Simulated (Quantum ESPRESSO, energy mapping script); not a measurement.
**NaNiO2: J from the energies of magnetic orders**

Wanted: the magnetic order of NaNiO2, its couplings and an estimate of its ordering temperature, by PBE+U (3 eV), QE, GBRV.

Main program and level: Quantum ESPRESSO 7.5; PBE with U = 3 eV on Ni d, ortho-atomic projectors; plane waves, U on orthogonalised atomic orbitals unless named otherwise, collinear spin, no spin–orbit coupling.

## (1) Starting point

Symmetry: C2/m, No. 12, monoclinic system. Conventional cell: a = 5.330 Å, b = 2.860 Å, c = 5.590 Å, α = 90.00°, β = 110.50°, γ = 90.00°. Nearest to Na lie 6 O at 2.29 to 2.34 Å. Nearest to Ni lie 6 O at 1.95 to 2.17 Å. O has 3 Ni at 1.95 to 2.17 Å and 3 Na at 2.29 to 2.34 Å nearest. Farther neighbours and most contacts between anions are not listed.

Structure file:

```cif
data_structure
_symmetry_space_group_name_H-M 'P 1'
_symmetry_Int_Tables_number 1
_cell_length_a 3.0244
_cell_length_b 3.0244
_cell_length_c 5.5900
_cell_angle_alpha 107.974
_cell_angle_beta 107.974
_cell_angle_gamma 56.435
_cell_volume 39.91
loop_
_atom_site_label
_atom_site_type_symbol
_atom_site_fract_x
_atom_site_fract_y
_atom_site_fract_z
_atom_site_occupancy
Na1 Na 0.50000 0.50000 0.50000 1
Ni2 Ni 0.00000 0.00000 0.00000 1
O3 O 0.27800 0.27800 0.79500 1
O4 O 0.72200 0.72200 0.20500 1
```

A Hubbard U penalises fractional filling of the shell. It raises the cost of virtual hops to the neighbours, so couplings that rest on such hops usually weaken. These runs use Quantum ESPRESSO.

## (2) Order 1: parallel, cell A of 8 atoms

Each cell gets its own parallel run on the same mesh, so that most of the mesh error cancels in the differences.

The potential files are GBRV's for PBE; pw.x takes the functional from them. The tables below number the atoms in the order of the source structure, while pw.in lists the atoms with a U first.

Input file pw.in:

```
&control
  calculation = 'scf'
  prefix = 'pw'
  outdir = './tmp/'
  pseudo_dir = './pseudo/'
  verbosity = 'low'
/
&system
  ibrav = 0
  nat = 8
  ntyp = 3
  ecutwfc = 45
  ecutrho = 360
  nbnd = 55
  occupations = 'smearing'
  smearing = 'fd'
  degauss = 0.00367493
  nspin = 2
  starting_magnetization(1) = 0.1111
/
&electrons
  conv_thr = 2.0e-08
  electron_maxstep = 120
  mixing_beta = 0.3
  mixing_mode = 'plain'
/
ATOMIC_SPECIES
  Ni 58.6934 Ni.upf
  Na 22.9898 Na.upf
  O 15.9990 O.upf
CELL_PARAMETERS angstrom
  2.66500000 -1.43000000 0.00000000
  -2.66500000 -4.29000000 0.00000000
  -0.70734074 1.43000000 -5.23599754
ATOMIC_POSITIONS crystal
  Ni 0.00000000 0.00000000 0.00000000
  Ni 0.50000000 0.50000000 0.00000000
  Na 0.25000000 0.75000000 0.50000000
  Na 0.75000000 0.25000000 0.50000000
  O 0.62200000 0.86100000 0.20500000
  O 0.12200000 0.36100000 0.20500000
  O 0.87800000 0.63900000 0.79500000
  O 0.37800000 0.13900000 0.79500000
K_POINTS automatic
  7 4 4 0 0 0
HUBBARD {ortho-atomic}
U Ni-3d 3
```

The run is started by

```sh
OMP_NUM_THREADS=1 mpirun -n 8 pw.x -nk 8 -in pw.in > pw.out
```

The program printed:

```text
Program PWSCF v.7.5 starts
[...]
unit-cell volume          =     538.6284 (a.u.)^3
     number of atoms/cell      =            8
[...]
number of electrons       =        78.00
     number of Kohn-Sham states=           55
     kinetic-energy cutoff     =      45.0000  Ry
     charge density cutoff     =     360.0000  Ry
     scf convergence threshold =      2.0E-08
[...]
Exchange-correlation= SLA  PW   PBE  PBE
[...]
Hubbard projectors: ortho-atomic
     Hubbard parameters of DFT+U (Dudarev formulation) in eV:
[...]
atomic species   magnetization
[...]
2 Sym. Ops., with inversion, found
[...]
number of k points=    58  Fermi-Dirac smearing, width (Ry)=  0.0037
[...]
Number of occupied Hubbard levels =   16.0000
     Atomic wfc used for Hubbard projectors are orthogonalized
[...]
iteration #  1     ecut=    45.00 Ry     beta= 0.30
[...]
Number of occupied Hubbard levels =   11.8026
     total energy              =   -1000.01019557 Ry
     estimated scf accuracy    <      23.20980291 Ry
     total magnetization       =     6.39 Bohr mag/cell
     absolute magnetization    =     6.48 Bohr mag/cell
     iteration #  2     ecut=    45.00 Ry     beta= 0.30
[...]
total energy              =   -1004.43395178 Ry
     estimated scf accuracy    <      16.04997855 Ry
     total magnetization       =     1.22 Bohr mag/cell
     absolute magnetization    =     1.23 Bohr mag/cell
     iteration #  3     ecut=    45.00 Ry     beta= 0.30
[...]
total energy              =   -1006.07820610 Ry
     estimated scf accuracy    <       0.76189430 Ry
     total magnetization       =     4.64 Bohr mag/cell
     absolute magnetization    =     4.67 Bohr mag/cell
     iteration #  4     ecut=    45.00 Ry     beta= 0.30
[...]
total energy              =   -1006.22643660 Ry
     estimated scf accuracy    <       0.55816487 Ry
     total magnetization       =     2.07 Bohr mag/cell
     absolute magnetization    =     2.62 Bohr mag/cell
     iteration #  5     ecut=    45.00 Ry     beta= 0.30
[...]
total energy              =   -1006.31427453 Ry
     estimated scf accuracy    <       0.13441735 Ry
     total magnetization       =     2.07 Bohr mag/cell
     absolute magnetization    =     2.72 Bohr mag/cell
     iteration #  6     ecut=    45.00 Ry     beta= 0.30
[...]
total energy              =   -1006.31944387 Ry
     estimated scf accuracy    <       0.08087407 Ry
     total magnetization       =     2.00 Bohr mag/cell
     absolute magnetization    =     2.55 Bohr mag/cell
     iteration #  7     ecut=    45.00 Ry     beta= 0.30
[...]
total energy              =   -1006.32787702 Ry
     estimated scf accuracy    <       0.01203347 Ry
     total magnetization       =     2.00 Bohr mag/cell
     absolute magnetization    =     2.50 Bohr mag/cell
     iteration #  8     ecut=    45.00 Ry     beta= 0.30
[...]
total energy              =   -1006.32983914 Ry
     estimated scf accuracy    <       0.00331184 Ry
     total magnetization       =     2.00 Bohr mag/cell
     absolute magnetization    =     2.48 Bohr mag/cell
     iteration #  9     ecut=    45.00 Ry     beta= 0.30
[...]
total energy              =   -1006.33097085 Ry
     estimated scf accuracy    <       0.00156744 Ry
     total magnetization       =     2.00 Bohr mag/cell
     absolute magnetization    =     2.43 Bohr mag/cell
     iteration # 10     ecut=    45.00 Ry     beta= 0.30
[...]
total energy              =   -1006.33183784 Ry
     estimated scf accuracy    <       0.00066395 Ry
     total magnetization       =     2.00 Bohr mag/cell
     absolute magnetization    =     2.34 Bohr mag/cell
[...]
total energy              =   -1006.33258828 Ry
[...]
iteration # 15     ecut=    45.00 Ry     beta= 0.30
[...]
total energy              =   -1006.33259241 Ry
     estimated scf accuracy    <       0.00000058 Ry
     total magnetization       =     2.00 Bohr mag/cell
     absolute magnetization    =     2.17 Bohr mag/cell
     iteration # 16     ecut=    45.00 Ry     beta= 0.30
[...]
total energy              =   -1006.33259268 Ry
     estimated scf accuracy    <       0.00000025 Ry
     total magnetization       =     2.00 Bohr mag/cell
     absolute magnetization    =     2.17 Bohr mag/cell
     iteration # 17     ecut=    45.00 Ry     beta= 0.30
[...]
total energy              =   -1006.33259280 Ry
     estimated scf accuracy    <       0.00000008 Ry
     total magnetization       =     2.00 Bohr mag/cell
     absolute magnetization    =     2.17 Bohr mag/cell
     iteration # 18     ecut=    45.00 Ry     beta= 0.30
[...]
total energy              =   -1006.33259284 Ry
     estimated scf accuracy    <       0.00000003 Ry
     total magnetization       =     2.00 Bohr mag/cell
     absolute magnetization    =     2.17 Bohr mag/cell
     iteration # 19     ecut=    45.00 Ry     beta= 0.30
[...]
Magnetic moment per site  (integrated on atomic sphere of radius R)
     atom   1 (R=0.266)  charge= 15.2805  magn=  0.8423
     atom   2 (R=0.266)  charge= 15.2805  magn=  0.8423
     atom   3 (R=0.312)  charge=  7.9742  magn=  0.0025
     atom   4 (R=0.312)  charge=  7.9742  magn=  0.0025
     atom   5 (R=0.266)  charge=  5.3234  magn=  0.0601
     atom   6 (R=0.266)  charge=  5.3234  magn=  0.0601
     atom   7 (R=0.266)  charge=  5.3234  magn=  0.0601
     atom   8 (R=0.266)  charge=  5.3234  magn=  0.0601
     End of self-consistent calculation
     =================== HUBBARD OCCUPATIONS ===================
     ------------------------ ATOM    1 ------------------------
     Tr[ns(  1)] (up, down, total) =   4.53171  3.67977  8.21149
     Atomic magnetic moment for atom   1 =   0.85194
     SPIN  1
     eigenvalues:
       0.559  0.988  0.994  0.994  0.996
     eigenvectors (columns):
       0.000 -0.364  0.041 -0.540 -0.758
      -0.001 -0.822  0.014 -0.195  0.535
      -0.831  0.003  0.554  0.037  0.002
      -0.001 -0.437 -0.053  0.816 -0.374
       0.556  0.003  0.829  0.057  0.003
     occupation matrix ns (before diag.):
       0.995 -0.003  0.000 -0.000 -0.000
      -0.003  0.991 -0.000 -0.003  0.000
       0.000 -0.000  0.693 -0.000  0.201
      -0.000 -0.003 -0.000  0.993  0.000
[...]
SPIN  2
     eigenvalues:
[...]
eigenvectors (columns):
[...]
occupation matrix ns (before diag.):
[...]
------------------------ ATOM    2 ------------------------
     Tr[ns(  2)] (up, down, total) =   4.53170  3.67976  8.21146
     Atomic magnetic moment for atom   2 =   0.85194
     SPIN  1
     eigenvalues:
[...]
eigenvectors (columns):
[...]
occupation matrix ns (before diag.):
[...]
SPIN  2
     eigenvalues:
[...]
eigenvectors (columns):
[...]
occupation matrix ns (before diag.):
       0.989  0.025 -0.000  0.021  0.000
       0.025  0.565  0.000 -0.340 -0.000
      -0.000  0.000  0.615  0.000  0.273
       0.021 -0.340  0.000  0.720 -0.000
       0.000 -0.000  0.273 -0.000  0.791
     Number of occupied Hubbard levels =   16.4229
     Number of k-points >= 100: set verbosity='high' to print the bands.
     the Fermi energy is     9.1388 ev
!    total energy              =   -1006.33259289 Ry
     estimated scf accuracy    <          9.6E-09 Ry
     smearing contrib. (-TS)   =      -0.00009357 Ry
     internal energy E=F+TS    =   -1006.33249931 Ry
     The total energy is F=E-TS. E is the sum of the following terms:
     one-electron contribution =    -690.87855979 Ry
     hartree contribution      =     383.16077172 Ry
     xc contribution           =    -129.04512948 Ry
     ewald contribution        =    -569.73519437 Ry
     Hubbard energy            =       0.16561260 Ry
     total magnetization       =     2.00 Bohr mag/cell
     absolute magnetization    =     2.17 Bohr mag/cell
     convergence has been achieved in  19 iterations
=------------------------------------------------------------------------------=
   JOB DONE.
=------------------------------------------------------------------------------=
```

Run time: 68 s. Hardware: 8 MPI ranks of Arm Neoverse V2, shared host; peak memory 1.2 GiB; 9.1 min of CPU time.

Spin moment in the sphere by atom:

```csv
atom,spin moment in the sphere (μB)
Na1,0.003
Na2,0.003
Ni3,0.842
Ni4,0.842
O5,0.060
O6,0.060
O7,0.060
O8,0.060
```

The run ends ferromagnetic.

## (3) Run 2 (compensated +−; cell A, 8 atoms)

This order reverses 2 of the 2 neighbours at 2.86 Å, 2 of the 4 neighbours at 3.02 Å and 2 of the 4 neighbours at 5.47 Å, counted for an average magnetic atom.

pw.in, as its differences from that of step 2:

```diff
@@ -10,6 +10,6 @@
   nat = 8
-  ntyp = 3
+  ntyp = 4
   ecutwfc = 45
   ecutrho = 360
-  nbnd = 55
+  nbnd = 52
   occupations = 'smearing'
@@ -19,2 +19,3 @@
   starting_magnetization(1) = 0.1111
+  starting_magnetization(2) = -0.1111
 /
@@ -27,3 +28,4 @@
 ATOMIC_SPECIES
-  Ni 58.6934 Ni.upf
+  Ni1 58.6934 Ni.upf
+  Ni2 58.6934 Ni.upf
   Na 22.9898 Na.upf
@@ -35,4 +37,4 @@
 ATOMIC_POSITIONS crystal
-  Ni 0.00000000 0.00000000 0.00000000
-  Ni 0.50000000 0.50000000 0.00000000
+  Ni1 0.00000000 0.00000000 0.00000000
+  Ni2 0.50000000 0.50000000 0.00000000
   Na 0.25000000 0.75000000 0.50000000
@@ -46,2 +48,3 @@
 HUBBARD {ortho-atomic}
-U Ni-3d 3
+U Ni1-3d 3
+U Ni2-3d 3
```

The program printed:

```text
[banner, memory and clock lines left out]
Program PWSCF v.7.5 starts
[...]
unit-cell volume          =     538.6284 (a.u.)^3
     number of atoms/cell      =            8
[...]
number of electrons       =        78.00
     number of Kohn-Sham states=           52
     kinetic-energy cutoff     =      45.0000  Ry
     charge density cutoff     =     360.0000  Ry
     scf convergence threshold =      2.0E-08
[...]
Exchange-correlation= SLA  PW   PBE  PBE
[...]
Hubbard projectors: ortho-atomic
     Hubbard parameters of DFT+U (Dudarev formulation) in eV:
[...]
atomic species   magnetization
[...]
2 Sym. Ops., with inversion, found
[...]
number of k points=    58  Fermi-Dirac smearing, width (Ry)=  0.0037
[...]
Number of occupied Hubbard levels =   16.0000
     Atomic wfc used for Hubbard projectors are orthogonalized
[...]
iteration #  1     ecut=    45.00 Ry     beta= 0.30
[...]
Number of occupied Hubbard levels =   11.8147
     total energy              =   -1000.02010054 Ry
     estimated scf accuracy    <      23.07299375 Ry
     total magnetization       =     0.00 Bohr mag/cell
     absolute magnetization    =     5.95 Bohr mag/cell
     iteration #  2     ecut=    45.00 Ry     beta= 0.30
[...]
total energy              =   -1004.43072959 Ry
     estimated scf accuracy    <      15.98042109 Ry
     total magnetization       =     0.00 Bohr mag/cell
     absolute magnetization    =     0.77 Bohr mag/cell
     iteration #  3     ecut=    45.00 Ry     beta= 0.30
[...]
total energy              =   -1006.09520574 Ry
     estimated scf accuracy    <       0.75895217 Ry
     total magnetization       =    -0.00 Bohr mag/cell
     absolute magnetization    =     4.21 Bohr mag/cell
[...]
total energy              =   -1006.33202619 Ry
[...]
iteration # 18     ecut=    45.00 Ry     beta= 0.30
[...]
total energy              =   -1006.33202624 Ry
     estimated scf accuracy    <       0.00000003 Ry
     total magnetization       =    -0.00 Bohr mag/cell
     absolute magnetization    =     2.24 Bohr mag/cell
     iteration # 19     ecut=    45.00 Ry     beta= 0.30
[...]
Magnetic moment per site  (integrated on atomic sphere of radius R)
     atom   1 (R=0.266)  charge= 15.2802  magn=  0.8391
     atom   2 (R=0.266)  charge= 15.2802  magn= -0.8391
     atom   3 (R=0.312)  charge=  7.9742  magn=  0.0000
[...]
atom   7 (R=0.266)  charge=  5.3236  magn= -0.0959
     atom   8 (R=0.266)  charge=  5.3236  magn=  0.0960
     End of self-consistent calculation
     =================== HUBBARD OCCUPATIONS ===================
     ------------------------ ATOM    1 ------------------------
     Tr[ns(  1)] (up, down, total) =   4.53038  3.68029  8.21066
     Atomic magnetic moment for atom   1 =   0.85009
     SPIN  1
     eigenvalues:
       0.559  0.990  0.993  0.994  0.995
     eigenvectors (columns):
      -0.013 -0.449 -0.269  0.040 -0.851
      -0.012 -0.792 -0.067 -0.438  0.419
[...]
occupation matrix ns (before diag.):
[...]
SPIN  2
     eigenvalues:
[...]
eigenvectors (columns):
[...]
occupation matrix ns (before diag.):
[...]
------------------------ ATOM    2 ------------------------
     Tr[ns(  2)] (up, down, total) =   3.68026  4.53039  8.21065
     Atomic magnetic moment for atom   2 =  -0.85013
     SPIN  1
     eigenvalues:
[...]
eigenvectors (columns):
[...]
occupation matrix ns (before diag.):
[...]
SPIN  2
     eigenvalues:
[...]
eigenvectors (columns):
[...]
occupation matrix ns (before diag.):
[...]
-0.001 -0.001  0.000  0.993 -0.001
       0.003  0.003  0.203 -0.001  0.853
     Number of occupied Hubbard levels =   16.4213
     Number of k-points >= 100: set verbosity='high' to print the bands.
     the Fermi energy is     9.1452 ev
!    total energy              =   -1006.33202627 Ry
     estimated scf accuracy    <       0.00000001 Ry
     smearing contrib. (-TS)   =      -0.00005816 Ry
     internal energy E=F+TS    =   -1006.33196811 Ry
     The total energy is F=E-TS. E is the sum of the following terms:
     one-electron contribution =    -690.87019597 Ry
     hartree contribution      =     383.15448536 Ry
     xc contribution           =    -129.04604889 Ry
     ewald contribution        =    -569.73519437 Ry
     Hubbard energy            =       0.16498576 Ry
     total magnetization       =    -0.00 Bohr mag/cell
     absolute magnetization    =     2.24 Bohr mag/cell
     convergence has been achieved in  19 iterations
```

Run time: 65 s. Hardware: 8 MPI ranks; peak memory 1.3 GiB; 8.6 min of CPU time.

Spin moment in the sphere by atom:

```csv
atom,spin moment in the sphere (μB)
Na1,0.000
Na2,0.000
Ni3,0.839
Ni4,-0.839
O5,0.096
O6,-0.096
O7,-0.096
O8,0.096
```

The run ends antiferromagnetic, 3.73 meV a magnetic atom above the parallel order of its cell, a difference that unlike orbital or electronic states can set, not exchange alone.

## (4) Run 3 (parallel; cell B, 8 atoms)

The parallel order again, as the reference for this cell.

This run holds the same structure in another cell (a 3.024 → 2.860 Å, b 5.050 → 5.330 Å, c 5.474 → 5.590 Å, α 98.8 → 110.5°, β 103.7 → 90.0°, γ 93.6 → 90.0°).

Input file pw.in:

```
&control
  calculation = 'scf'
  prefix = 'pw'
  outdir = './tmp/'
  pseudo_dir = './pseudo/'
  verbosity = 'low'
/
&system
  ibrav = 0
  nat = 8
  ntyp = 3
  ecutwfc = 45
  ecutrho = 360
  nbnd = 55
  occupations = 'smearing'
  smearing = 'fd'
  degauss = 0.00367493
  nspin = 2
  starting_magnetization(1) = 0.1111
/
&electrons
  conv_thr = 2.0e-08
  electron_maxstep = 120
  mixing_beta = 0.3
  mixing_mode = 'plain'
/
ATOMIC_SPECIES
  Ni 58.6934 Ni.upf
  Na 22.9898 Na.upf
  O 15.9990 O.upf
CELL_PARAMETERS angstrom
  0.00000000 -2.86000000 0.00000000
  5.33000000 0.00000000 0.00000000
  -1.95765926 0.00000000 5.23599754
ATOMIC_POSITIONS crystal
  Ni 0.00000000 0.00000000 0.00000000
  Ni 0.50000000 0.50000000 0.00000000
  Na 0.00000000 0.50000000 0.50000000
  Na 0.50000000 0.00000000 0.50000000
  O 0.00000000 0.27800000 0.79500000
  O 0.50000000 0.77800000 0.79500000
  O 0.00000000 0.72200000 0.20500000
  O 0.50000000 0.22200000 0.20500000
K_POINTS automatic
  7 4 4 0 0 0
HUBBARD {ortho-atomic}
U Ni-3d 3
```

The program printed:

```text
[banner, memory and clock lines left out]
Program PWSCF v.7.5 starts
[...]
unit-cell volume          =     538.6284 (a.u.)^3
     number of atoms/cell      =            8
[...]
number of electrons       =        78.00
     number of Kohn-Sham states=           55
     kinetic-energy cutoff     =      45.0000  Ry
     charge density cutoff     =     360.0000  Ry
[...]
The total energy is F=E-TS. E is the sum of the following terms:
     one-electron contribution =    -690.87891511 Ry
     hartree contribution      =     383.16118495 Ry
     xc contribution           =    -129.04515349 Ry
     ewald contribution        =    -569.73519437 Ry
     Hubbard energy            =       0.16562498 Ry
     total magnetization       =     2.00 Bohr mag/cell
     absolute magnetization    =     2.17 Bohr mag/cell
     convergence has been achieved in  18 iterations
[key lines of the parts left out:]
!    total energy              =   -1006.33257761 Ry
the Fermi energy is     9.1206 ev
```

It took 46 s on 8 MPI ranks; peak memory 1.2 GiB; 6.2 min of CPU time.

The run ends ferromagnetic. For each magnetic atom its energy differs from the parallel run of the first cell by 0.21 meV, an error that one common reference would have brought in.

## (5) Order 4: compensated +−, cell B of 8 atoms

This order reverses 0 of the 2 neighbours at 2.86 Å, 4 of the 4 neighbours at 3.02 Å and 4 of the 4 neighbours at 5.47 Å, counted for an average magnetic atom.

pw.in, as its differences from that of step 4:

```diff
@@ -10,6 +10,6 @@
   nat = 8
-  ntyp = 3
+  ntyp = 4
   ecutwfc = 45
   ecutrho = 360
-  nbnd = 55
+  nbnd = 52
   occupations = 'smearing'
@@ -19,2 +19,3 @@
   starting_magnetization(1) = 0.1111
+  starting_magnetization(2) = -0.1111
 /
@@ -27,3 +28,4 @@
 ATOMIC_SPECIES
-  Ni 58.6934 Ni.upf
+  Ni1 58.6934 Ni.upf
+  Ni2 58.6934 Ni.upf
   Na 22.9898 Na.upf
@@ -35,4 +37,4 @@
 ATOMIC_POSITIONS crystal
-  Ni 0.00000000 0.00000000 0.00000000
-  Ni 0.50000000 0.50000000 0.00000000
+  Ni1 0.00000000 0.00000000 0.00000000
+  Ni2 0.50000000 0.50000000 0.00000000
   Na 0.00000000 0.50000000 0.50000000
@@ -46,2 +48,3 @@
 HUBBARD {ortho-atomic}
-U Ni-3d 3
+U Ni1-3d 3
+U Ni2-3d 3
```

The program printed:

```text
[banner, memory and clock lines left out]
Program PWSCF v.7.5 starts
[...]
unit-cell volume          =     538.6284 (a.u.)^3
     number of atoms/cell      =            8
[...]
number of electrons       =        78.00
     number of Kohn-Sham states=           52
     kinetic-energy cutoff     =      45.0000  Ry
     charge density cutoff     =     360.0000  Ry
[...]
The total energy is F=E-TS. E is the sum of the following terms:
     one-electron contribution =    -690.85964304 Ry
     hartree contribution      =     383.14841637 Ry
     xc contribution           =    -129.04956985 Ry
     ewald contribution        =    -569.73519437 Ry
     Hubbard energy            =       0.16398434 Ry
     total magnetization       =    -0.00 Bohr mag/cell
     absolute magnetization    =     2.42 Bohr mag/cell
     convergence has been achieved in  18 iterations
[key lines of the parts left out:]
!    total energy              =   -1006.33205930 Ry
the Fermi energy is     9.0831 ev
```

Run time: 44 s. Hardware: 8 MPI ranks; peak memory 1.2 GiB.

The run ends antiferromagnetic, 3.28 meV a magnetic atom above the parallel order of its cell, a difference that unlike orbital or electronic states can set, not exchange alone.

(Part 1 of 2 ends here.)

[Logs and program files are shortened in this print: banners, set-up blocks, solver, clock and traceback lines can be left out without a mark of their own.]

[Logs are printed without paths, hosts, clocks, repeated set-up lines and the standing remarks that a program may print on its own settings, such as how far it seeks lower states.]

[Hosts, paths, dates, database ids (printed as entryN), source tags and the programs' standing remarks are cut or masked in the printed files.]

[Where a cell is said to come from a database of computed structures, the database is the Materials Project.]
